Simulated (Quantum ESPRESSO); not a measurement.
# PtS2 (P-3m1): functionals and potentials for phonons, part 4 of 7

Aim: how far do the phonons of PtS2 (P-3m1) hang on the functional and the potentials?

Quantum ESPRESSO 7.5; DFT LDA, scalar-relativistic, plane waves, PseudoDojo norm-conserving pseudopotentials.

So far, frequency from linear response (cm⁻¹): step 11 (a frozen mode, PBEsol, PseudoDojo NC) 329; step 12 (mode 4) 298.

### 15. Hessian of the dispersion term, PBE+D3(BJ), GBRV ultrasoft

Level of this step: DFT PBE+D3(BJ), scalar-relativistic, plane waves, GBRV ultrasoft pseudopotentials (Quantum ESPRESSO).

The dispersion term is no part of the electronic response, so its second derivatives are made apart and read by ph.x.

d3hess.in reads:

```
&input
   prefix = 'x'
   outdir = './tmp'
   step = 0.001
/
```

Launch:

```console
> d3hess.x -in d3hess.in > d3hess.out
```

The log of the run:

```text
[banner, memory and clock lines left out]
Program d3hess v.7.5

     ./tmp/x.save/

     IMPORTANT: XC functional enforced from input :
     Exchange-correlation= PBE
                           (   1   4   3   4   0   0   0)
     Any further DFT definition will be discarded
     Please, verify this is what you really want

     G-vector sticks info

     negative rho (up, down):  1.724E-01 0.000E+00

     Differentiation step:           0.001000000000
     DFT-D3 version:    4
     DFT-D3 threebody: F
     Using a general (and memory consuming) algorithm for any q

 |G(force)| =   3.0176700140854436E-002  supercell gradient
 |G(force)| =   8.8090253919969859E-004  supercell gradient for atoms in the unit cell
 |G(force)| =   8.8090253919969859E-004  unit cell gradient

     Number of images for CN:    7   7   5

     Number of images for VdW:   17  17  11

     DFT-D3 dispersion forces in the unit cell:
     atom    1 type  1   force =     0.00000000   -0.00000000    0.00000000
     atom    2 type  2   force =    -0.00000002    0.00000001    0.00088087
     atom    3 type  2   force =     0.00000002   -0.00000001   -0.00088087

     Number of cells replicated along each semiaxis:   17  17  11

     Number of cells used for Hessian allocations:   17  17  11
     Number of cells in the supercell (Hessian):     28175
     Number of atoms in the supercell (Hessian):     84525
     Hessian allocation dimensions:   2282175

     Three body terms in DFT-D3 disabled for Hessian calculation
     Displacement step:    1   1  -1

 |G(force)| =   3.3443934360746351E-002  supercell gradient
 |G(force)| =   8.8100314751230597E-004  supercell gradient for atoms in the unit cell
 |G(force)| =   8.8100314751230597E-004  unit cell gradient
     Displacement step:    1   1   1

 |G(force)| =   3.3443772916848136E-002  supercell gradient
 |G(force)| =   8.8100314751228320E-004  supercell gradient for atoms in the unit cell
 |G(force)| =   8.8100314751228320E-004  unit cell gradient
 |H(unit cell)| =   3.1281931425750762E-007
     Displacement step:    1   2  -1

 |G(force)| =   3.3443772306643166E-002  supercell gradient
 |G(force)| =   8.8097514489302812E-004  supercell gradient for atoms in the unit cell
 |G(force)| =   8.8097514489302812E-004  unit cell gradient
     Displacement step:    1   2   1

 |G(force)| =   3.3443879034521437E-002  supercell gradient
 |G(force)| =   8.8097514489300405E-004  supercell gradient for atoms in the unit cell
 |G(force)| =   8.8097514489300405E-004  unit cell gradient
 |H(unit cell)| =   2.3292721262383114E-007
     Displacement step:    1   3  -1

 |G(force)| =   3.3443992689147863E-002  supercell gradient
 |G(force)| =   8.8099863270214179E-004  supercell gradient for atoms in the unit cell
 |G(force)| =   8.8099863270214179E-004  unit cell gradient
     Displacement step:    1   3   1

 |G(force)| =   3.3443762364532538E-002  supercell gradient
 |G(force)| =   8.8099863270213517E-004  supercell gradient for atoms in the unit cell
 |G(force)| =   8.8099863270213517E-004  unit cell gradient
 |H(unit cell)| =   3.2065393092588766E-007
     Displacement step:    2   1  -1

 |G(force)| =   3.0177205962187065E-002  supercell gradient
 |G(force)| =   8.8107210019549220E-004  supercell gradient for atoms in the unit cell
 |G(force)| =   8.8107210019549220E-004  unit cell gradient
     Displacement step:    2   1   1

 |G(force)| =   3.0176641073817026E-002  supercell gradient
 |G(force)| =   8.8113944802337726E-004  supercell gradient for atoms in the unit cell
 |G(force)| =   8.8113944802337726E-004  unit cell gradient
 |H(unit cell)| =   5.2876518546910775E-007
     Displacement step:    2   2  -1

 |G(force)| =   3.0176666408148610E-002  supercell gradient
 |G(force)| =   8.8107038704301642E-004  supercell gradient for atoms in the unit cell
 |G(force)| =   8.8107038704301642E-004  unit cell gradient
     Displacement step:    2   2   1

 |G(force)| =   3.0177106614542579E-002  supercell gradient
 |G(force)| =   8.8103750313034380E-004  supercell gradient for atoms in the unit cell
 |G(force)| =   8.8103750313034380E-004  unit cell gradient
 |H(unit cell)| =   3.7937927988766409E-007
     Displacement step:    2   3  -1

 |G(force)| =   3.0177510167704345E-002  supercell gradient
 |G(force)| =   8.8136834101595592E-004  supercell gradient for atoms in the unit cell
 |G(force)| =   8.8136834101595592E-004  unit cell gradient
     Displacement step:    2   3   1

 |G(force)| =   3.0176188042627748E-002  supercell gradient
 |G(force)| =   8.8061228514897867E-004  supercell gradient for atoms in the unit cell
 |G(force)| =   8.8061228514897867E-004  unit cell gradient
 |H(unit cell)| =   9.6787996134977413E-007
     Displacement step:    3   1  -1

 |G(force)| =   2.9360995308117577E-002  supercell gradient
 |G(force)| =   8.8113944802334864E-004  supercell gradient for atoms in the unit cell
 |G(force)| =   8.8113944802334864E-004  unit cell gradient
     Displacement step:    3   1   1

 |G(force)| =   2.9360883126137181E-002  supercell gradient
 |G(force)| =   8.8107210019551182E-004  supercell gradient for atoms in the unit cell
 |G(force)| =   8.8107210019551182E-004  unit cell gradient
 |H(unit cell)| =   5.2876518546012359E-007
     Displacement step:    3   2  -1

 |G(force)| =   2.9360883274528904E-002  supercell gradient
 |G(force)| =   8.8103750313037990E-004  supercell gradient for atoms in the unit cell
 |G(force)| =   8.8103750313037990E-004  unit cell gradient
     Displacement step:    3   2   1

 |G(force)| =   2.9360921148941628E-002  supercell gradient
 |G(force)| =   8.8107038704299907E-004  supercell gradient for atoms in the unit cell
 |G(force)| =   8.8107038704299907E-004  unit cell gradient
 |H(unit cell)| =   3.7937927991188277E-007
     Displacement step:    3   3  -1

 |G(force)| =   2.9360223936343771E-002  supercell gradient
 |G(force)| =   8.8061228514896739E-004  supercell gradient for atoms in the unit cell
 |G(force)| =   8.8061228514896739E-004  unit cell gradient
     Displacement step:    3   3   1

 |G(force)| =   2.9361505661123655E-002  supercell gradient
 |G(force)| =   8.8136834101599333E-004  supercell gradient for atoms in the unit cell
 |G(force)| =   8.8136834101599333E-004  unit cell gradient
 |H(unit cell)| =   9.6787996140028694E-007

     Writing Hessian on file: ./tmp/x.hess
```

Wall time 2.5 s (1 thread of Arm Neoverse V1, shared host).

### 16. Zone-centre response, PBE+D3(BJ), GBRV ultrasoft

It starts from a fresh copy of the ground state of step 14.

ph.in reads:

```
phonons
&inputph
   prefix = 'x'
   outdir = './tmp'
   fildyn = 'g.dyn'
   tr2_ph = 1.0d-18
   alpha_mix(1) = 0.4
   nmix_ph = 8
/
0.000000000000 0.000000000000 0.000000000000
```

Launch:

```console
> OMP_NUM_THREADS=1 mpirun -n 8 ph.x -nk 8 -in ph.in > ph.out
```

The log of the run:

```text
[banners, grids, parts of the stress and lines that vanish by symmetry left out]
[banner, memory and clock lines left out]
Program PHONON v.7.5

[...]
Exchange-correlation= PBE
                           (   1   4   3   4   0   0   0)
[...]
kinetic-energy cut-off    =      40.0000  Ry
     charge density cut-off    =     240.0000  Ry
     convergence threshold     =      1.0E-18
[...]
Exchange-correlation= PBE
                           (   1   4   3   4   0   0   0)
[...]
q = (   0.0000000   0.0000000   0.0000000 )
     13 Sym.Ops. (with q -> -q+G )
     G cutoff =  278.6792  (  21847 G-vectors)     FFT grid: ( 36, 36, 45)
     G cutoff =  185.7861  (  11897 G-vectors)  smooth grid: ( 27, 27, 36)
     number of k points=    62  Marzari-Vanderbilt smearing, width (Ry)=  0.0200
[...]
Mode symmetry, D_3d (-3m)  point group:
[...]
Representation #   1 mode #   1
[...]
End of self-consistent calculation
[...]
Convergence has been achieved
     Representation #   6 modes #   8   9
[...]
End of self-consistent calculation
     Convergence has been achieved
[...]
q = (    0.000000000   0.000000000   0.000000000 )
[...]
freq (    1) =      -0.289192 [THz] =      -9.646392 [cm-1]
     freq (    2) =       0.193472 [THz] =       6.453543 [cm-1]
     freq (    3) =       0.193472 [THz] =       6.453543 [cm-1]
     freq (    4) =       8.858859 [THz] =     295.499720 [cm-1]
     freq (    5) =       8.858859 [THz] =     295.499720 [cm-1]
     freq (    6) =       9.167824 [THz] =     305.805697 [cm-1]
     freq (    7) =       9.167824 [THz] =     305.805697 [cm-1]
     freq (    8) =       9.591248 [THz] =     319.929601 [cm-1]
     freq (    9) =      10.025356 [THz] =     334.409891 [cm-1]
[...]
Mode symmetry, D_3d (-3m)  point group:
     freq (   1-   1) =         -9.6  [cm-1]   --> A_2u L_2'       I
     freq (   2-   3) =          6.5  [cm-1]   --> E_u  L_3'       I
     freq (   4-   5) =        295.5  [cm-1]   --> E_g  L_3        R
     freq (   6-   7) =        305.8  [cm-1]   --> E_u  L_3'       I
     freq (   8-   8) =        319.9  [cm-1]   --> A_2u L_2'       I
     freq (   9-   9) =        334.4  [cm-1]   --> A_1g L_1        R
```

Wall time 2.7 min (8 MPI ranks).

This step gave:

```yaml
largest_acoustic_frequency_at_the_zone_centre_before_the_sum_rule: -9.65 cm⁻¹
highest_optical_zone_centre_mode_no_lo_to_term: 334.4 cm⁻¹
lowest_optical_zone_centre_mode: 295.5 cm⁻¹
```

The acoustic modes at Γ come out as far as 9.7 cm⁻¹ from zero, where they should vanish, a small numerical error.

### 17. Modes with the sum rule, PBE+D3(BJ), GBRV ultrasoft

dynmat.in reads:

```
&input
   fildyn = 'g.dyn'
   asr = 'crystal'
   fileig = 'dynmat.eig'
/
```

Launch:

```console
> dynmat.x -in dynmat.in > dynmat.out
```

The log of the run:

```text
[banners, grids, parts of the stress and lines that vanish by symmetry left out]
[banner, memory and clock lines left out]
Program DYNMAT v.7.5

     Reading Dynamical Matrix from file g.dyn
     ...Force constants read
     ...epsilon and Z* not read (not found on file)
     Acoustic Sum Rule: || Z*(ASR) - Z*(orig)|| =    0.000000E+00
     Acoustic Sum Rule: ||dyn(ASR) - dyn(orig)||=    1.049181E-03
     A direction for q was not specified:TO-LO splitting will be absent

     Polarizability (A^3 units)
     multiply by 1.000000 for Clausius-Mossotti correction
         0.000000    0.000000    0.000000
         0.000000    0.000000    0.000000
         0.000000    0.000000    0.000000

     IR activities are in (D/A)^2/amu units

# mode   [cm-1]    [THz]      IR
    1     -0.00   -0.0000    0.0000
    2     -0.00   -0.0000    0.0000
[...]
8    320.30    9.6024    0.0000
    9    334.41   10.0254    0.0000

[end of the log left out, with the tail of the file of modes that dynmat.x writes under the same name]
```

The job ended after 0.45 s (1 thread).

Unit eigenvectors of the mass-weighted matrix after the sum rule; no LO-TO term. The modes at Γ (shares of kinetic energy by element, %):

| mode | frequency (cm⁻¹) | symmetry | Pt % | S % |
| --- | --- | --- | --- | --- |
| 1 | 0.0 | acoustic | 75 | 25 |
| 2 | 0.0 | acoustic | 75 | 25 |
| 3 | 0.0 | acoustic | 75 | 25 |
| 4 | 295.5 | Eg | 0 | 100 |
| 5 | 295.5 | Eg | 0 | 100 |
| 6 | 305.6 | Eu | 25 | 75 |
| 7 | 305.6 | Eu | 25 | 75 |
| 8 | 320.3 | A2u | 25 | 75 |
| 9 | 334.4 | A1g | 0 | 100 |

With PBE+D3(BJ) and GBRV ultrasoft the highest optical mode lies at 334 cm⁻¹, -0.6 % from the first level, in a cell 3.2 % larger.

### 18. Check by a frozen phonon, PBE+D3(BJ), GBRV ultrasoft

The atoms are moved along one mode, by 0.015 Å at most in any Cartesian component, and the restoring forces give its frequency without the response code: a check of the response kernel of this functional.

frozen.in reads:

```
&control
   calculation = 'scf'
   prefix = 'x'
   outdir = './tmp'
   pseudo_dir = './pseudo'
   tprnfor = .true.
/
&system
   ibrav = 0
   nat = 3
   ntyp = 2
   ecutwfc = 40.0
   ecutrho = 240.0
   occupations = 'smearing'
   smearing = 'mv'
   degauss = 0.02
   vdw_corr = 'grimme-d3'
   dftd3_version = 4
   dftd3_threebody = .false.
/
&electrons
   conv_thr = 1.0d-11
   mixing_beta = 0.7
   electron_maxstep = 100
/
ATOMIC_SPECIES
 Pt    195.0840  Pt.upf
 S      32.0600  S.upf
CELL_PARAMETERS angstrom
     3.582841910    0.000000000    0.000000000
    -1.791420955    3.102832111    0.000000000
     0.000000000    0.000000000    4.632494907
ATOMIC_POSITIONS crystal
 Pt     0.000000000   0.000000000   0.000000000
 S      0.333333333   0.666666667   0.263299541
 S      0.666666667   0.333333333   0.736700459
K_POINTS automatic
 9 9 6 0 0 0
```

Launch:

```console
> OMP_NUM_THREADS=1 mpirun -n 8 pw.x -nk 8 -in frozen.in > frozen.out
```

The log of the run:

```text
[banners, grids, parts of the stress and lines that vanish by symmetry left out]
[banner, memory and clock lines left out]
Program PWSCF v.7.5

[...]
kinetic-energy cutoff     =      40.0000  Ry
     charge density cutoff     =     240.0000  Ry
     scf convergence threshold =      1.0E-11
[...]
Exchange-correlation=  SLA  PW   PBX  PBC
                           (   1   4   3   4   0   0   0)
[...]
12 Sym. Ops., with inversion, found
[...]
number of k points=    62  Marzari-Vanderbilt smearing, width (Ry)=  0.0200
[...]
End of self-consistent calculation
[...]
the Fermi energy is    12.1679 ev
!    total energy              =    -259.06111963 Ry
[...]
convergence has been achieved in  12 iterations
[...]
atom    1 type  1   force =     0.00000000    0.00000000    0.00000000
     atom    2 type  2   force =    -0.00000000    0.00000000   -0.00756692
     atom    3 type  2   force =     0.00000000   -0.00000000    0.00756692
     Total force =     0.010701     Total SCF correction =     0.000005

     XML data file, charge density, pseudopotentials, collected wavefunctions
```

Wall time 6.5 s (8 MPI ranks); 52 s of CPU time.

Numbers from this step:

```
frequency from the forces      : 333 cm⁻¹
frequency from linear response : 334.4 cm⁻¹
```

The forces give 333.0 cm⁻¹ against 334.4 cm⁻¹ from linear response after the sum rule.

### 19. A frozen mode, PBE+D3(BJ), GBRV ultrasoft

The atoms are moved along one mode, by 0.015 Å at most in any Cartesian component, and the restoring forces give its frequency without the response code: a check of the response kernel of this functional.

frozen.in, as its differences from that of step 18:

```diff
@@ -34,4 +34,4 @@
  Pt     0.000000000   0.000000000   0.000000000
- S      0.333333333   0.666666667   0.263299541
- S      0.666666667   0.333333333   0.736700459
+ S      0.337171490   0.665969738   0.260061545
+ S      0.662828510   0.334030262   0.739938455
 K_POINTS automatic
```

The log of the run:

```text
[banners, grids, parts of the stress and lines that vanish by symmetry left out]
[banner, memory and clock lines left out]
Program PWSCF v.7.5

[...]
kinetic-energy cutoff     =      40.0000  Ry
     charge density cutoff     =     240.0000  Ry
     scf convergence threshold =      1.0E-11
[...]
Exchange-correlation=  SLA  PW   PBX  PBC
                           (   1   4   3   4   0   0   0)
[...]
2 Sym. Ops., with inversion, found
[...]
number of k points=   244  Marzari-Vanderbilt smearing, width (Ry)=  0.0200
[...]
End of self-consistent calculation
[...]
the Fermi energy is    12.1821 ev
!    total energy              =    -259.06116006 Ry
[...]
convergence has been achieved in  12 iterations
[...]
atom    1 type  1   force =     0.00000000    0.00000000    0.00000000
     atom    2 type  2   force =    -0.00597299    0.00076466    0.00021613
     atom    3 type  2   force =     0.00597299   -0.00076466   -0.00021613
     Total force =     0.008522     Total SCF correction =     0.000004

     XML data file, charge density, pseudopotentials, collected wavefunctions
```

The job ended after 20 s (8 MPI ranks).

This step gave:

| Item | Value |
| --- | --- |
| frequency from the forces | 294.3 cm⁻¹ |
| frequency from linear response | 295.5 cm⁻¹ |

The forces give 294.3 cm⁻¹ against 295.5 cm⁻¹ from linear response after the sum rule.

### 20. Relaxation, Wu-Cohen GGA, GBRV ultrasoft

The potential files stay those of the level before; they were made for another functional, which input_dft overrides.

This step: DFT Wu-Cohen GGA, scalar-relativistic, plane waves, GBRV ultrasoft pseudopotentials (Quantum ESPRESSO 7.5).

relax.in reads:

```
&control
   calculation = 'vc-relax'
   prefix = 'x'
   outdir = './tmp'
   pseudo_dir = './pseudo'
   tprnfor = .true.
   tstress = .true.
   forc_conv_thr = 2.0d-05
   etot_conv_thr = 1.0d-07
   nstep = 40
/
&system
   ibrav = 0
   nat = 3
   ntyp = 2
   ecutwfc = 48
   ecutrho = 288.0
   input_dft = 'wc'
   occupations = 'smearing'
   smearing = 'mv'
   degauss = 0.02
/
&electrons
   conv_thr = 1.0d-11
   mixing_beta = 0.7
   electron_maxstep = 100
/
&ions
/
&cell
   press_conv_thr = 0.2
/
ATOMIC_SPECIES
 Pt    195.0840  Pt.upf
 S      32.0600  S.upf
CELL_PARAMETERS angstrom
     3.559536824    0.000000000    0.000000000
    -1.779768412    3.082649316    0.000000000
     0.000000000    0.000000000    4.549007616
ATOMIC_POSITIONS crystal
 Pt     0.000000000   0.000000000   0.000000000
 S      0.333333333   0.666666667   0.260779241
 S      0.666666667   0.333333333   0.739220759
K_POINTS automatic
 9 9 6 0 0 0
```

Launch:

```console
> OMP_NUM_THREADS=1 mpirun -n 8 pw.x -nk 8 -in relax.in > relax.out
```

The log of the run:

```text
[banners, grids, parts of the stress and lines that vanish by symmetry left out]
[banner, memory and clock lines left out]
Program PWSCF v.7.5

[...]
Exchange-correlation= WC
                           (   1   4  11   4   0   0   0)
[...]
kinetic-energy cutoff     =      48.0000  Ry
     charge density cutoff     =     288.0000  Ry
     scf convergence threshold =      1.0E-11
[...]
energy convergence thresh.=      1.0E-07
     force convergence thresh. =      2.0E-05
     press convergence thresh. =      2.0E-01
     Exchange-correlation= WC
                           (   1   4  11   4   0   0   0)
[...]
12 Sym. Ops., with inversion, found
[...]
number of k points=    62  Marzari-Vanderbilt smearing, width (Ry)=  0.0200
[...]
End of self-consistent calculation
[...]
the Fermi energy is    12.7334 ev
[...]
Exchange-correlation= WC
                           (   1   4  11   4   0   0   0)
[...]
12 Sym. Ops., with inversion, found
[...]
number of k points=    62  Marzari-Vanderbilt smearing, width (Ry)=  0.0200
[...]
c_bands:  1 eigenvalues not converged
     c_bands:  1 eigenvalues not converged
[...]
End of self-consistent calculation
[...]
the Fermi energy is    11.8904 ev
!    total energy              =    -258.74200868 Ry
[...]
convergence has been achieved in  15 iterations
[...]
atom    1 type  1   force =     0.00000000   -0.00000000   -0.00000000
     atom    2 type  2   force =    -0.00000000   -0.00000000    0.00000021
     atom    3 type  2   force =     0.00000000    0.00000000   -0.00000021
     Total force =     0.000000     Total SCF correction =     0.000000
[...]
total   stress  (Ry/bohr**3)                   (kbar)     P=        0.37
[...]
XML data file, charge density, pseudopotentials, collected wavefunctions
```

It took 73 s on 8 MPI ranks.

Step by step:

```csv
step,energy less that of the first step (eV),largest force (eV/Å),volume (Å³)
1,0.0000,0.2574,49.92
2,-0.0149,0.0667,50.97
3,-0.0152,0.0620,51.02
4,-0.0156,0.0543,51.09
5,-0.0161,0.0435,51.19
6,-0.0168,0.0294,51.34
7,-0.0175,0.0117,51.55
8,-0.0181,0.0089,51.86
9,-0.0182,0.0137,52.01
10,-0.0182,0.0110,52.05
11,-0.0182,0.0042,52.06
12,-0.0182,0.0007,52.04
13,-0.0182,0.0000,52.03
14,-0.0195,0.0000,52.03
```

```csv
"conventional cell, symmetrised",before,after,change
a (Å),3.560,3.581,+0.6 %
b (Å),3.560,3.581,+0.6 %
c (Å),4.549,4.684,+3.0 %
volume (Å³/atom),16.64,17.34,+4.2 %
```

The atoms that moved most (Å, as changes of fractional coordinates times the final cell):

```csv
atom,dx,dy,dz,length
S2,0.000,0.000,-0.022,0.022
S3,0.000,0.000,0.022,0.022
```

Final coordinates:

```xyz
3
Lattice="3.5812 0.0000 0.0000 -1.7906 3.1014 0.0000 0.0000 0.0000 4.6843" Properties=species:S:1:pos:R:3 pbc="T T T"
Pt    0.0000    0.0000    0.0000
S     0.0000    2.0676    1.1995
S     1.7906    1.0338    3.4848
```

This step gave:

- volume per atom: 17.34 Å³
- pressure: 0.03733 GPa

The volume changes by +4.2 % from the cell with which this run began.

(Continued in part 5 of 7.)

[Host names and launcher messages were left out of these logs when they were recorded.]

[Logs are printed without paths, hosts, clocks, repeated set-up lines and the standing remarks that a program may print on its own settings, such as how far it seeks lower states.]

[Hosts, paths, dates, database ids (printed as entryN), source tags and the programs' standing remarks are cut or masked in the printed files.]
